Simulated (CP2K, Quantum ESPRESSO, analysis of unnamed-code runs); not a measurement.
**BaF2 (Fm-3m):Ba_F, a ladder of methods on one cell (CP2K)**

We place the charge-transition levels of Ba_F in BaF2 (Fm-3m) with atom-centred orbitals, then repeat the energies at other levels of method to see what holds. Model: a cell of 96 host atoms with 1 F taken out and 1 Ba put in.

Calculated with CP2K 2026.2; CP2K Gaussian and plane waves DFT, PBEsol, SR-DZVP basis, GTH potentials; charged supercells in a uniform background, point-charge correction with alignment at far sites; energies and band edges count from a defect-free reference that was run again at each level.

## (1) Set-up

The cell holds 96 atoms: 33 Ba and 63 F. Its edges and angles: a = 12.451 Å, b = 12.451 Å, c = 12.451 Å, α = 90.0°, β = 90.0°, γ = 90.0°. It derives from BaF2 (space group Fm-3m). Nearest the centre at fractional (0.375, 0.375, 0.375): Ba12 at 0.00 Å, Ba50 at 2.68 Å, Ba85 at 2.68 Å, Ba27 at 2.69 Å, Ba16 at 2.70 Å, F31 at 3.08 Å, F6 at 3.10 Å, F7 at 3.11 Å.

The host's dielectric constants go in as inputs: 2.40 for the electrons alone, 8.18 with the ions, from a response run on this crystal (DFPT, PBEsol, Quantum ESPRESSO) at that run's own cell.

The cell's shortest repeat is 12.5 Å.

The lattice is that of the generated start and is not relaxed at this level, so the cell is under some stress. The defect cells started from host positions that belonged to a slightly different cell and were relaxed from there (far atoms can keep part of that offset, which is not corrected); the defect-free reference was therefore run again, with its atoms relaxed in this cell from the symmetric sites after random displacements of about 0.02 Å, and all energies, band edges, site potentials and the largest displacements by state count from it. The distances above are those of the first positions.

## (2) Band edges

Levels are counted from the valence top, which comes from the defect-free supercell, zone centre alone; the energy of the host comes from the defect-free supercell at the defects' own k-points, so that the host's part of the sampling error cancels.

The reference run again (same program, basis, grids and k-point as the defect cells; input and log not shown here) gives a total energy of -64457.959 eV, 0.040 eV below the mismatched cell, a highest filled level at 1.666 eV and a lowest empty one at 8.392 eV on its own zero.

The gap at this level is 6.73 eV.

Test of the sampling: at the zone centre alone the host's energy lies under 1 meV an atom above its value on a dense mesh of the primitive cell, both taken in plane waves, close enough for the relaxations.

## (3) Relaxing each charge state

Each state starts from the atoms near the defect displaced at random, so that no symmetry of the ideal site is imposed. An odd electron count needs spin polarisation, and the total moment is held fixed to keep the state apart from its neighbours in spin. Charge +3 is shown in full.

Contents of defect.inp:

```
&GLOBAL
  PROJECT defect
  RUN_TYPE GEO_OPT
  PRINT_LEVEL LOW
&END GLOBAL
&FORCE_EVAL
  METHOD QS
  &DFT
    BASIS_SET_FILE_NAME BASIS_MOLOPT
    POTENTIAL_FILE_NAME GTH_POTENTIALS
    CHARGE 3
    &MGRID
      CUTOFF 500
      REL_CUTOFF 45
      NGRIDS 5
    &END MGRID
    &QS
      METHOD GPW
      EPS_DEFAULT 1.0E-10
      EXTRAPOLATION USE_PREV_P
    &END QS
    &SCF
      SCF_GUESS ATOMIC
      EPS_SCF 1.0E-5
      MAX_SCF 150
      ADDED_MOS 16
      CHOLESKY OFF
      EPS_EIGVAL 1.0E-7
      &DIAGONALIZATION ON
        ALGORITHM STANDARD
      &END DIAGONALIZATION
      &MIXING ON
        METHOD BROYDEN_MIXING
        ALPHA 0.4
        BETA 1.5
        NBUFFER 8
      &END MIXING
      &SMEAR ON
        METHOD FERMI_DIRAC
        ELECTRONIC_TEMPERATURE [K] 116.045
      &END SMEAR
    &END SCF
    &XC
      &XC_FUNCTIONAL
        &GGA_X_PBE_SOL
        &END GGA_X_PBE_SOL
        &GGA_C_PBE_SOL
        &END GGA_C_PBE_SOL
      &END XC_FUNCTIONAL
    &END XC
    &PRINT
      &KPOINTS ON
      &END KPOINTS
      &MULLIKEN ON
        &EACH
          QS_SCF 0
          GEO_OPT 0
          CELL_OPT 0
          MD 0
        &END EACH
        ADD_LAST NUMERIC
      &END MULLIKEN
      &MO ON
        ENERGIES T
        OCCUPATION_NUMBERS T
        &EACH
          QS_SCF 0
          GEO_OPT 0
          CELL_OPT 0
          MD 0
        &END EACH
        ADD_LAST NUMERIC
      &END MO
      &E_DENSITY_CUBE ON
        STRIDE 2 2 2
        &EACH
          QS_SCF 0
          GEO_OPT 0
          CELL_OPT 0
          MD 0
        &END EACH
        ADD_LAST NUMERIC
      &END E_DENSITY_CUBE
      &V_HARTREE_CUBE ON
        STRIDE 2 2 2
        &EACH
          QS_SCF 0
          GEO_OPT 0
          CELL_OPT 0
          MD 0
        &END EACH
        ADD_LAST NUMERIC
      &END V_HARTREE_CUBE
    &END PRINT
  &END DFT
  &SUBSYS
    &CELL
      A 12.4514616000 0.0000000000 0.0000000000
      B 0.0000000000 12.4514616000 0.0000000000
      C 0.0000000000 0.0000000000 12.4514616000
      PERIODIC XYZ
    &END CELL
    &COORD
      Ba  0.0034406604 0.0122537854 0.0118000875
      Ba  0.0036496604 3.1201127854 3.1317760875
      Ba  3.1266796604 0.0176627854 3.1020160875
      Ba  3.1045896604 3.1184937854 0.0220730875
      F   1.5339186604 1.5919357854 1.5879300875
      F   1.5784500743 4.7088003915 4.6469029933
      F   4.7232793394 1.5700486437 4.6460548278
      F   4.7324033651 4.6051636124 1.5286529373
      F   1.6444065314 1.5311823469 4.6916408163
      F   1.6034539131 4.6921798210 1.5785134982
      F   4.7147836534 1.5979973602 1.5390686558
      Ba  4.6233911163 4.6781160159 4.6663849566
[... 3 atom lines left out ...]
      Ba  3.1269709745 3.1548273425 6.2563725468
      F   1.5953266604 1.5364367854 7.8029130875
[... 2 atom lines left out ...]
      F   4.6495339931 4.6575554547 7.8249845281
[... 1 atom line left out ...]
      F   1.5708646137 4.6407726254 7.8247494179
      F   4.6353757108 1.5978951751 7.7668735418
      F   4.6401216604 4.6420497854 10.9111500875
[... 2 atom lines left out ...]
      Ba  3.0962683661 6.2569117361 3.0975630444
[... 1 atom line left out ...]
      F   1.5661836604 7.7769377854 1.5539930875
[... 1 atom line left out ...]
      F   4.6530075050 7.7125908982 4.6633470599
[... 1 atom line left out ...]
      F   1.5863709575 7.7464022838 4.6354704273
[... 1 atom line left out ...]
      F   4.7476309169 7.7667158748 1.6038566591
[... 1 atom line left out ...]
      Ba  0.0204856604 6.2166877854 6.2193710875
[... 1 atom line left out ...]
      Ba  3.1088026604 6.2280147854 9.3353560875
      Ba  3.1059406604 9.3461047854 6.2015230875
      F   1.5930546604 7.7531707854 7.7430070875
[... 5 atom lines left out ...]
      F   4.6855354349 7.7990204539 7.7580674284
[... 2 atom lines left out ...]
      Ba  6.2507782841 3.1684316408 3.1443795842
[... 2 atom lines left out ...]
      F   7.7514566604 1.5922327854 1.5258360875
      F   7.7681147780 4.6982099234 4.6767961526
[... 2 atom lines left out ...]
      F   7.8157879372 1.5538762402 4.6650736498
      F   7.7228427713 4.6348067109 1.5492128134
[... 1 atom line left out ...]
      F   10.9193026604 4.6410787854 4.6967150875
      Ba  6.2303996604 0.0105467854 6.2184220875
      Ba  6.2045376604 3.1107507854 9.3575940875
[... 1 atom line left out ...]
      Ba  9.3305146604 3.1116027854 6.2500480875
      F   7.7499256604 1.5322017854 7.8050340875
[... 4 atom lines left out ...]
      F   7.7761771565 4.6783805813 7.8139993232
[... 2 atom lines left out ...]
      Ba  6.2243326604 6.2229157854 0.0102320875
      Ba  6.2399996604 9.3248397854 3.1160600875
      Ba  9.3453076604 6.2147327854 3.1279030875
[... 1 atom line left out ...]
      F   7.8127846604 7.7476097854 1.5868660875
[... 3 atom lines left out ...]
      F   7.7614533074 7.8119308015 4.7005701053
[... 3 atom lines left out ...]
      Ba  6.2579412862 6.2247205756 6.2262875090
[... 3 atom lines left out ...]
      F   7.7494926604 7.7499977854 7.7405720875
[... 6 atom lines left out ...]
      F   10.8604356604 10.8562297854 10.9125770875
    &END COORD
    &KIND Ba
      BASIS_SET DZVP-MOLOPT-SR-GTH-q10
      POTENTIAL GTH-PBE-q10
    &END KIND
    &KIND F
      BASIS_SET DZVP-MOLOPT-SR-GTH-q7
      POTENTIAL GTH-PBE-q7
    &END KIND
    &PRINT
      &ATOMIC_COORDINATES ON
      &END ATOMIC_COORDINATES
      &CELL ON
      &END CELL
    &END PRINT
  &END SUBSYS
  &PRINT
    &FORCES ON
    &END FORCES
  &END PRINT
&END FORCE_EVAL
&MOTION
  &GEO_OPT
    OPTIMIZER BFGS
    MAX_ITER 80
    MAX_FORCE [eV*angstrom^-1] 0.04
    RMS_FORCE [eV*angstrom^-1] 0.04
    MAX_DR 5.0E-2
    RMS_DR 3.0E-2
  &END GEO_OPT
  &PRINT
    &TRAJECTORY ON
    &END TRAJECTORY
    &CELL ON
    &END CELL
    &FORCES ON
    &END FORCES
    &RESTART OFF
    &END RESTART
    &RESTART_HISTORY OFF
    &END RESTART_HISTORY
  &END PRINT
&END MOTION
```

Run with:

```console
$ OMP_NUM_THREADS=1 cp2k.psmp -i defect.inp -o defect.out
```

Numbers of over 12 decimals in the logs are rounded to 6 here.

The program printed:

```text
CP2K| version string:                                       CP2K version 2026.2
 CP2K| Input file name                                                defect.inp

[...]
GLOBAL| Basis set file name                                        BASIS_MOLOPT
 GLOBAL| Potential file name                                      GTH_POTENTIALS
[...]
GLOBAL| Project name                                                     defect
 GLOBAL| Run type                                                        GEO_OPT
[...]
GLOBAL| Total number of message passing processes                             1
 GLOBAL| Number of threads for this process                                    1
[...]
CELL| Volume [angstrom^3]:                                          1930.460860
 CELL| Vector a [angstrom]:      12.451     0.000     0.000   |a| =    12.451462
 CELL| Vector b [angstrom]:       0.000    12.451     0.000   |b| =    12.451462
 CELL| Vector c [angstrom]:       0.000     0.000    12.451   |c| =    12.451462
 CELL| Angle (b,c), alpha [degree]:                                    90.000000
 CELL| Angle (a,c), beta  [degree]:                                    90.000000
 CELL| Angle (a,b), gamma [degree]:                                    90.000000
 CELL| Numerically orthorhombic:                                             YES
 CELL| Periodicity                                                           XYZ

[...]
TOTAL NUMBERS AND MAXIMUM NUMBERS

  Total number of            - Atomic kinds:                                   2
                             - Atoms:                                         96
                             - Shell sets:                                    96
                             - Shells:                                       513
                             - Primitive Cartesian functions:                513
                             - Cartesian basis functions:                   1377
                             - Spherical basis functions:                   1281

  Maximum angular momentum of- Orbital basis functions:                        2
                             - Local part of the GTH pseudopotential:          2
                             - Non-local part of the GTH pseudopotential:      3

 MODULE QUICKSTEP: ATOMIC COORDINATES IN ANGSTROM

   Atom Kind Element         X             Y             Z       Z(eff)     Mass
[... as in the input ...]

 SCF PARAMETERS         Density guess:                                    ATOMIC
                        --------------------------------------------------------
                        max_scf:                                             150
                        max_scf_history:                                       0
                        max_diis:                                              4
                        --------------------------------------------------------
                        eps_scf:                                        1.00E-05
                        eps_scf_history:                                0.00E+00
                        eps_diis:                                       1.00E-01
                        eps_eigval:                                     1.00E-07
                        --------------------------------------------------------
                        level_shift [a.u.]:                             0.000000
                        added MOs                                        16    0
                        --------------------------------------------------------
                        Mixing method:                            BROYDEN_MIXING
                                                charge density mixing in g-space
                        --------------------------------------------------------
                        Smear method:                                FERMI_DIRAC
                        Electronic temperature [K]:                        116.0
                        Electronic temperature [a.u.]:                  3.67E-04
                        Accuracy threshold:                             1.00E-10
                        --------------------------------------------------------
                        No outer SCF

 BFGS| Use rational function optimization for step estimation:                NO
 BFGS| Use model Hessian for initial guess:                                  YES
 BFGS| Restart Hessian:                                                       NO
 BFGS| Trust radius:                                                       0.472

[...]
***                     STARTING GEOMETRY OPTIMIZATION                      ***
 ***                                   BFGS                                  ***
[...]
Extrapolation method: initial_guess

 Number of electrons:                                                        768
 Number of occupied orbitals:                                                384
 Number of molecular orbitals:                                               400

 Number of orbital functions:                                               1281
 Number of independent orbital functions:                                   1281

 SCF WAVEFUNCTION OPTIMIZATION

  Step     Update method    Convergence         Total energy    Change
[...]
OPT| Convergence limit for maximum step size                       0.0500000000
 OPT| Maximum step size is converged                                         YES
 OPT|
 OPT| RMS step size                                                 0.0005554189
 OPT| Convergence limit for RMS step size                           0.0300000000
 OPT| RMS step size is converged                                             YES
 OPT|
 OPT| Maximum gradient                                              0.0005315353
 OPT| Convergence limit for maximum gradient                        0.0007778762
 OPT| Maximum gradient is converged                                          YES
 OPT|
 OPT| RMS gradient                                                  0.0000631337
 OPT| Convergence limit for RMS gradient                            0.0007778762
 OPT| RMS gradient is converged                                              YES
 OPT| **************************************************************************

[...]
***                    GEOMETRY OPTIMIZATION COMPLETED                      ***
[...]
write_final_structure: Optimization converged, writing XYZ file gladly:
  defect-FINAL-1_32.xyz

 write_final_structure: Optimization converged, writing CIF file gladly:
  defect-FINAL-1_32.cif

 write_final_structure: Done!

                    Reevaluating energy at the minimum

 Extrapolation method: previous_p

 Number of electrons:                                                        768
 Number of occupied orbitals:                                                384
 Number of molecular orbitals:                                               400

 Number of orbital functions:                                               1281
 Number of independent orbital functions:                                   1281

 SCF WAVEFUNCTION OPTIMIZATION

  Step     Update method    Convergence         Total energy    Change
  ------------------------------------------------------------------------------
     1 Broy./Diag. 0.40E+00     0.00000847     -2370.5778486464 -2.37E+03

  *** SCF run converged in     1 steps ***

  Electronic density on regular grids:       -767.9999999508        0.0000000492
  Core density on regular grids:              770.9999999476       -0.0000000524
  Total charge density on r-space grids:        2.9999999968
  Total charge density g-space grids:           2.9999999968

  Overlap energy of the core charge distribution:               2.5e-13
  Self energy of the core charge distribution:              -5775.595878
  Core Hamiltonian energy:                                   1474.419647
  Hartree energy:                                            2344.048808
  Exchange-correlation energy:                               -413.450425
  Electronic entropic energy:                                  -0.000000
  Fermi energy:                                                 0.299338

  Total energy:                                             -2370.577849
  Total energy (extrapolated to T->0):                      -2370.577849

 MO| EIGENVALUES AND OCCUPATION NUMBERS
 MO|
 MO|  Index      Eigenvalue [a.u.]        Eigenvalue [eV]             Occupation
 [... lower levels ...]
 MO|    375               0.072304               1.967502               2.000000
 MO|    376               0.072780               1.980451               2.000000
 MO|    377               0.072978               1.985827               2.000000
 MO|    378               0.073066               1.988221               2.000000
 MO|    379               0.073132               1.990017               2.000000
 MO|    380               0.073275               1.993907               2.000000
 MO|    381               0.073619               2.003287               2.000000
 MO|    382               0.074525               2.027933               2.000000
 MO|    383               0.074629               2.030766               2.000000
 MO|    384               0.074821               2.035980               2.000000
[...]
MO|    396               0.349617               9.513559               0.000000
 MO|    397               0.350108               9.526934               0.000000
 MO|    398               0.352592               9.594528               0.000000
 MO|    399               0.353360               9.615420               0.000000
 MO|    400               0.360026               9.796797               0.000000
 MO| Sum:                                                             768.000000
 MO| E(Fermi):            0.299338 a.u.          8.145410 eV
 MO| Band gap:            0.235980 a.u.          6.421347 eV

 The electron density is written in Cube    file format to the file:

 defect-ELECTRON_DENSITY-1_32.cube

 !-----------------------------------------------------------------------------!
                     Mulliken Population Analysis

 #  Atom  Element  Kind  Atomic population                           Net charge
       1     Ba       1          8.538740                              1.461260
       2     Ba       1          8.525215                              1.474785
       3     Ba       1          8.527029                              1.472971
       4     Ba       1          8.523113                              1.476887
       5     F        2          7.715061                             -0.715061
       6     F        2          7.701953                             -0.701953
       7     F        2          7.703462                             -0.703462
       8     F        2          7.701702                             -0.701702
       9     F        2          7.709290                             -0.709290
      10     F        2          7.708173                             -0.708173
[...]
92     F        2          7.715269                             -0.715269
      93     F        2          7.710440                             -0.710440
      94     F        2          7.711605                             -0.711605
      95     F        2          7.711525                             -0.711525
      96     F        2          7.715145                             -0.715145
 # Total charge                            768.000000                  3.000000

 !-----------------------------------------------------------------------------!

 ENERGY| Total FORCE_EVAL ( QS ) energy [hartree]          -2370.577849
```

The job ended after 48 min (1 thread of AMD EPYC 9R45, shared host; peak memory 4 GiB).

The trajectory file begins after the first move, so step 0 below is not the start; the moves count from the displaced start. The last entry is the final structure solved once more.

The steps of the relaxation (22 of 33):

| step | energy less that of the first step (eV) |
| --- | --- |
| 0 | 0.0000 |
| 2 | -3.6870 |
| 3 | -3.8433 |
| 5 | -3.9934 |
| 6 | -4.0353 |
| 8 | -4.0719 |
| 9 | -4.0770 |
| 11 | -4.0852 |
| 12 | -4.0945 |
| 14 | -4.0975 |
| 15 | -4.0944 |
| 17 | -4.0960 |
| 18 | -4.0997 |
| 20 | -4.0915 |
| 21 | -4.1023 |
| 23 | -4.0963 |
| 24 | -4.0867 |
| 26 | -4.1023 |
| 27 | -4.1048 |
| 29 | -4.1063 |
| 30 | -4.1063 |
| 32 | -4.1067 |

The atoms that moved most (Å, the mean shift of all atoms taken out):

| atom | dx | dy | dz | length |
| --- | --- | --- | --- | --- |
| Ba50 | 0.330 | -0.392 | -0.356 | 0.624 |
| Ba27 | -0.357 | 0.347 | -0.366 | 0.618 |
| Ba16 | -0.344 | -0.382 | 0.299 | 0.595 |
| Ba85 | 0.306 | 0.338 | 0.338 | 0.568 |
| F20 | -0.004 | -0.019 | -0.567 | 0.567 |
| F8 | -0.089 | 0.098 | 0.545 | 0.561 |
| F7 | -0.018 | 0.508 | -0.007 | 0.509 |
| F6 | 0.505 | -0.007 | -0.012 | 0.505 |

Neighbours of Ba12 at the end:

| atom | distance (Å) |
| --- | --- |
| F31 | 2.561 |
| F8 | 2.570 |
| F6 | 2.573 |
| F7 | 2.605 |
| F54 | 2.611 |
| F20 | 2.614 |
| Ba50 | 3.284 |
| Ba16 | 3.289 |
| Ba85 | 3.295 |
| Ba27 | 3.320 |

[end of part 1 of 2]

[Logs are printed without paths, hosts, clocks, repeated set-up lines and the standing remarks that a program may print on its own settings, such as how far it seeks lower states.]

[Hosts, paths, dates, database ids (printed as entryN), source tags and the programs' standing remarks are cut or masked in the printed files.]

[For some hosts the program warned that the k-mesh of the response run may be too coarse for force constants and the static dielectric constant; such warnings are not shown here.]

[Charge tables in the logs are Mulliken or Hirshfeld populations, whose sizes and signs can differ; where basis functions stand at a vacancy, SIESTA counts their charge against the missing atom's valence.]

[In relaxation paths of CP2K, step 0 can be the structure after the first move, since the trajectory file begins there, and the last row can be the final structure solved once more.]

[This study's Quantum ESPRESSO runs used version 7.5.]
